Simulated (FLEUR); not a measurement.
# Fixed-spin-moment curve of MnRh with FLEUR, part 2 of 2

Aim: the energy of MnRh as a function of its total spin moment.

FLEUR MaX-R8.1; PBE; all-electron FLAPW, Dirac cores, scalar-relativistic bands.

So far, magnetization (μB): step 2 (the free run) 4.10; step 4 (with continued, fixed moment 4.149 μB a cell) 4.15.

## Step 5: Moment fixed at 3.458 μB

File inp.xml:

```
<?xml version="1.0" encoding="UTF-8" standalone="no"?>
<fleurInput fleurInputVersion="0.39">
   <comment>
      MnRh
   </comment>
   <calculationSetup>
      <cutoffs Kmax="3.6" Gmax="10.8" GmaxXC="10.8" numbands="0"/>
      <scfLoop itmax="120" minDistance="0.00002" maxIterBroyd="15" imix="Anderson" alpha="0.05" precondParam="0.0" spinf="2.0" sdNocoIR="T"/>
      <coreElectrons ctail="T" frcor="F" kcrel="0" coretail_lmax="0"/>
      <xcFunctional name="pbe" relativisticCorrections="F"/>
      <magnetism jspins="2" fixed_moment="3.458"/>
      <soc l_soc="F" theta="0.0" phi="0.0" spav="F"/>
      <expertModes spex="0" secvar="F"/>
      <geometryOptimization l_f="F" forcealpha="1.0" forcemix="BFGS" epsdisp="0.00001" epsforce="0.00001"/>
      <ldaU l_linMix="F" mixParam="0.05" spinf="1.0"/>
   </calculationSetup>
   <cell>
      <bzIntegration valenceElectrons="30.0" mode="hist" fermiSmearingEnergy="0.00183747">
         <kPointListSelection listName="default-1"/>
         <xi:include xmlns:xi="http://www.w3.org/2001/XInclude" href="kpts.xml"> </xi:include>
      </bzIntegration>
      <xi:include xmlns:xi="http://www.w3.org/2001/XInclude" href="sym.xml"> </xi:include>
      <bulkLattice scale="1.0">
         <bravaisMatrix>
            <row-1>    5.7523263232824000     0.0000000000000000     0.0000000000000000</row-1>
            <row-2>    0.0000000000000000     5.7523263232824000     0.0000000000000000</row-2>
            <row-3>    0.0000000000000000     0.0000000000000000     5.7523263232824000</row-3>
         </bravaisMatrix>
      </bulkLattice>
   </cell>
   <atomSpecies>
      <species name="Manganese 3.500" element="Mn" atomicNumber="25">
         <mtSphere radius="2.43" gridPoints="803" logIncrement="0.015"/>
         <atomicCutoffs lmax="10" lnonsphr="8"/>
         <electronConfig flipSpins="F">
            <coreConfig>(1s1/2) (2s1/2) (2p1/2) (2p3/2)</coreConfig>
            <valenceConfig>(3s1/2) (3p1/2) (3p3/2) (4s1/2) (3d3/2) (3d5/2)</valenceConfig>
            <stateOccupation state="(3d3/2)" spinUp="1.25" spinDown="0.75"/>
            <stateOccupation state="(3d5/2)" spinUp="3.0" spinDown="0.0"/>
         </electronConfig>
         <energyParameters s="4" p="4" d="3" f="4"/>
         <lo type="SCLO" l="0" n="3" eDeriv="0"/>
         <lo type="SCLO" l="1" n="3" eDeriv="0"/>
      </species>
      <species name="Rhodium (Rh)" element="Rh" atomicNumber="45">
         <mtSphere radius="2.43" gridPoints="803" logIncrement="0.016"/>
         <atomicCutoffs lmax="10" lnonsphr="8"/>
         <electronConfig flipSpins="F">
            <coreConfig>(1s1/2) (2s1/2) (2p1/2) (2p3/2) (3s1/2) (3p1/2) (3p3/2) (4s1/2) (3d3/2) (3d5/2)</coreConfig>
            <valenceConfig>(4p1/2) (4p3/2) (5s1/2) (4d3/2) (4d5/2)</valenceConfig>
            <stateOccupation state="(5s1/2)" spinUp="0.500000" spinDown="0.500000"/>
            <stateOccupation state="(4d3/2)" spinUp="1.600000" spinDown="1.600000"/>
            <stateOccupation state="(4d5/2)" spinUp="2.400000" spinDown="2.400000"/>
         </electronConfig>
         <energyParameters s="5" p="5" d="4" f="4"/>
         <lo type="SCLO" l="1" n="4" eDeriv="0"/>
      </species>
   </atomSpecies>
   <atomGroups>
      <atomGroup species="Manganese 3.500">
         <relPos label="                   1">.0000000000 .0000000000 .0000000000</relPos>
         <force calculate="T" relaxXYZ="TTT"/>
      </atomGroup>
      <atomGroup species="Rhodium (Rh)">
         <relPos label="                   2">1.000/2.000 1.000/2.000 1.000/2.000</relPos>
         <force calculate="T" relaxXYZ="TTT"/>
      </atomGroup>
   </atomGroups>
   <output dos="F" band="F" slice="F">
      <bandDOS minEnergy="-.5*Htr" maxEnergy="0.5*Htr" sigma="0.015" storeEVData="T"/>
      <plotting iplot="0" polar="F">
         <plot TwoD="T" vec1="  1.0  0.0  0.0" vec2="  0.0  1.0  0.0" vec3="  0.0  0.0  1.0" zero="  0.0  0.0  0.0" file="plot"/>
      </plotting>
      <moessbauerParams electricFieldGradient="F" isomerShift="F" coreHyperfine="F" valenceHyperfine="F"/>
   </output>
</fleurInput>
```

Run with:

```console
OMP_NUM_THREADS=1 mpirun -n 4 fleur_MPI > fleur.log
```

The log of the run:

```text
[banner, memory and clock lines left out]
Welcome to FLEUR        (www.flapw.de)
      MaX-Release 8.1          (www.max-centre.eu)

 ========== k-point set info ==========
 Selected k-point list: default-1
 k-point list type: mesh
 12 x 12 x 12
 Number of k points: 84

 [... set-up left out ...]
 Iteration:     1   Distance:       7.30189163 me/bohr^3
 Iteration:     2   Distance:       6.97376131 me/bohr^3
 Iteration:     3   Distance:       3.89270292 me/bohr^3
 Iteration:     4   Distance:       1.15168108 me/bohr^3
 Iteration:     5   Distance:       0.39319988 me/bohr^3
[...]
<sumOfEigenvalues value="    -3525.6081490064">
               <coreElectrons value="-3508.8483000133"/>
               <valenceElectrons value="-16.7598489931"/>
            </sumOfEigenvalues>
         [... left out ...]
            <freeEnergy value="-5943.9304819009"/>
            <extrapolationTo0K value="-5943.9299331480"/>
         </totalEnergy>
         <densityConvergence units="me/bohr^3">
            <chargeDensity spin="1" distance="0.0000014397"/>
            <chargeDensity spin="2" distance="0.0000025655"/>
            <overallChargeDensity distance="0.0000028935"/>
            <spinDensity distance="0.0000029895"/>
         </densityConvergence>
      </iteration>
```

Wall time 19 s (4 MPI ranks of Intel Xeon Platinum 8488C (Sapphire Rapids), shared host); peak memory 0.26 GiB; 74 s of CPU time.

Read from the output:

| Item | Value |
| --- | --- |
| magnetization | 3.458 μB |

Its energy lies +180.5 meV a cell from the free run's.

## Step 6: Moment fixed at 4.841 μB

Edit inp.xml of step 5 so:

```diff
@@ -10,3 +10,3 @@
       <xcFunctional name="pbe" relativisticCorrections="F"/>
-      <magnetism jspins="2" fixed_moment="3.458"/>
+      <magnetism jspins="2" fixed_moment="4.841"/>
       <soc l_soc="F" theta="0.0" phi="0.0" spav="F"/>
```

The log of the run:

```text
[banner, memory and clock lines left out]
Welcome to FLEUR        (www.flapw.de)
      MaX-Release 8.1          (www.max-centre.eu)

 ========== k-point set info ==========
 Selected k-point list: default-1
 k-point list type: mesh
 12 x 12 x 12
 Number of k points: 84

 [... set-up left out ...]
 Iteration:     1   Distance:       7.64849152 me/bohr^3
 Iteration:     2   Distance:       7.20224099 me/bohr^3
 Iteration:     3   Distance:       2.21913373 me/bohr^3
 Iteration:     4   Distance:       0.47768423 me/bohr^3
 Iteration:     5   Distance:       0.23870987 me/bohr^3
[...]
<sumOfEigenvalues value="    -3524.8285598650">
               <coreElectrons value="-3508.2805053237"/>
               <valenceElectrons value="-16.5480545413"/>
            </sumOfEigenvalues>
         [... left out ...]
            <freeEnergy value="-5943.9283604281"/>
            <extrapolationTo0K value="-5943.9280849536"/>
         </totalEnergy>
         <densityConvergence units="me/bohr^3">
            <chargeDensity spin="1" distance="0.0000043171"/>
            <chargeDensity spin="2" distance="0.0000106694"/>
            <overallChargeDensity distance="0.0000120549"/>
            <spinDensity distance="0.0000109375"/>
         </densityConvergence>
      </iteration>
```

Elapsed: 14 s, on 4 MPI ranks; peak memory 0.26 GiB.

Read from the output:

| Item | Value |
| --- | --- |
| magnetization | 4.841 μB |

Its energy lies +238.2 meV a cell from the free run's.

## Step 7: E(M)

The other moments were run in the same way.

Table of energy over the lowest by total spin moment:

| total spin moment (μB a cell) | energy over the lowest (meV a cell) |
| --- | --- |
| 0.00 | 1272 |
| 0.69 | 1172 |
| 1.38 | 973 |
| 2.08 | 715 |
| 2.77 | 445 |
| 3.46 | 181 |
| 4.10 | 0 |
| 4.15 | 3.12 |
| 4.84 | 238 |
| 5.53 | 734 |

The moment, largest sphere moment by total spin moment:

| total spin moment (μB a cell) | moment, largest sphere moment (μB) |
| --- | --- |
| 0.00 | 0 |
| 0.69 | 1.04 |
| 1.38 | 1.77 |
| 2.08 | 2.45 |
| 2.77 | 2.95 |
| 3.46 | 3.27 |
| 4.10 | 3.54 |
| 4.15 | 3.56 |
| 4.84 | 3.85 |
| 5.53 | 4.09 |

## Step 8: Summary of results

```json
{"moment of the free run": "4.10 μB a cell", "moment of the lowest point": "4.10 μB a cell", "energy of the spinless run": "1272 meV a cell over the lowest"}
```

What this shows: The lowest point lies 1272 meV a cell under the spinless run, in free energy at a smearing of 0.05 eV. The point at zero is the spinless run. Opposed orders, which also have no total moment, were not run.

[Logs and program files are shortened in this print: banners, set-up blocks, solver, clock and traceback lines can be left out without a mark of their own.]

[Logs are printed without paths, hosts, clocks, repeated set-up lines and the standing remarks that a program may print on its own settings, such as how far it seeks lower states.]

[Hosts, paths, dates, database ids (printed as entryN), source tags and the programs' standing remarks are cut or masked in the printed files.]

[Where a cell is said to come from a database of computed structures, the database is the Materials Project.]
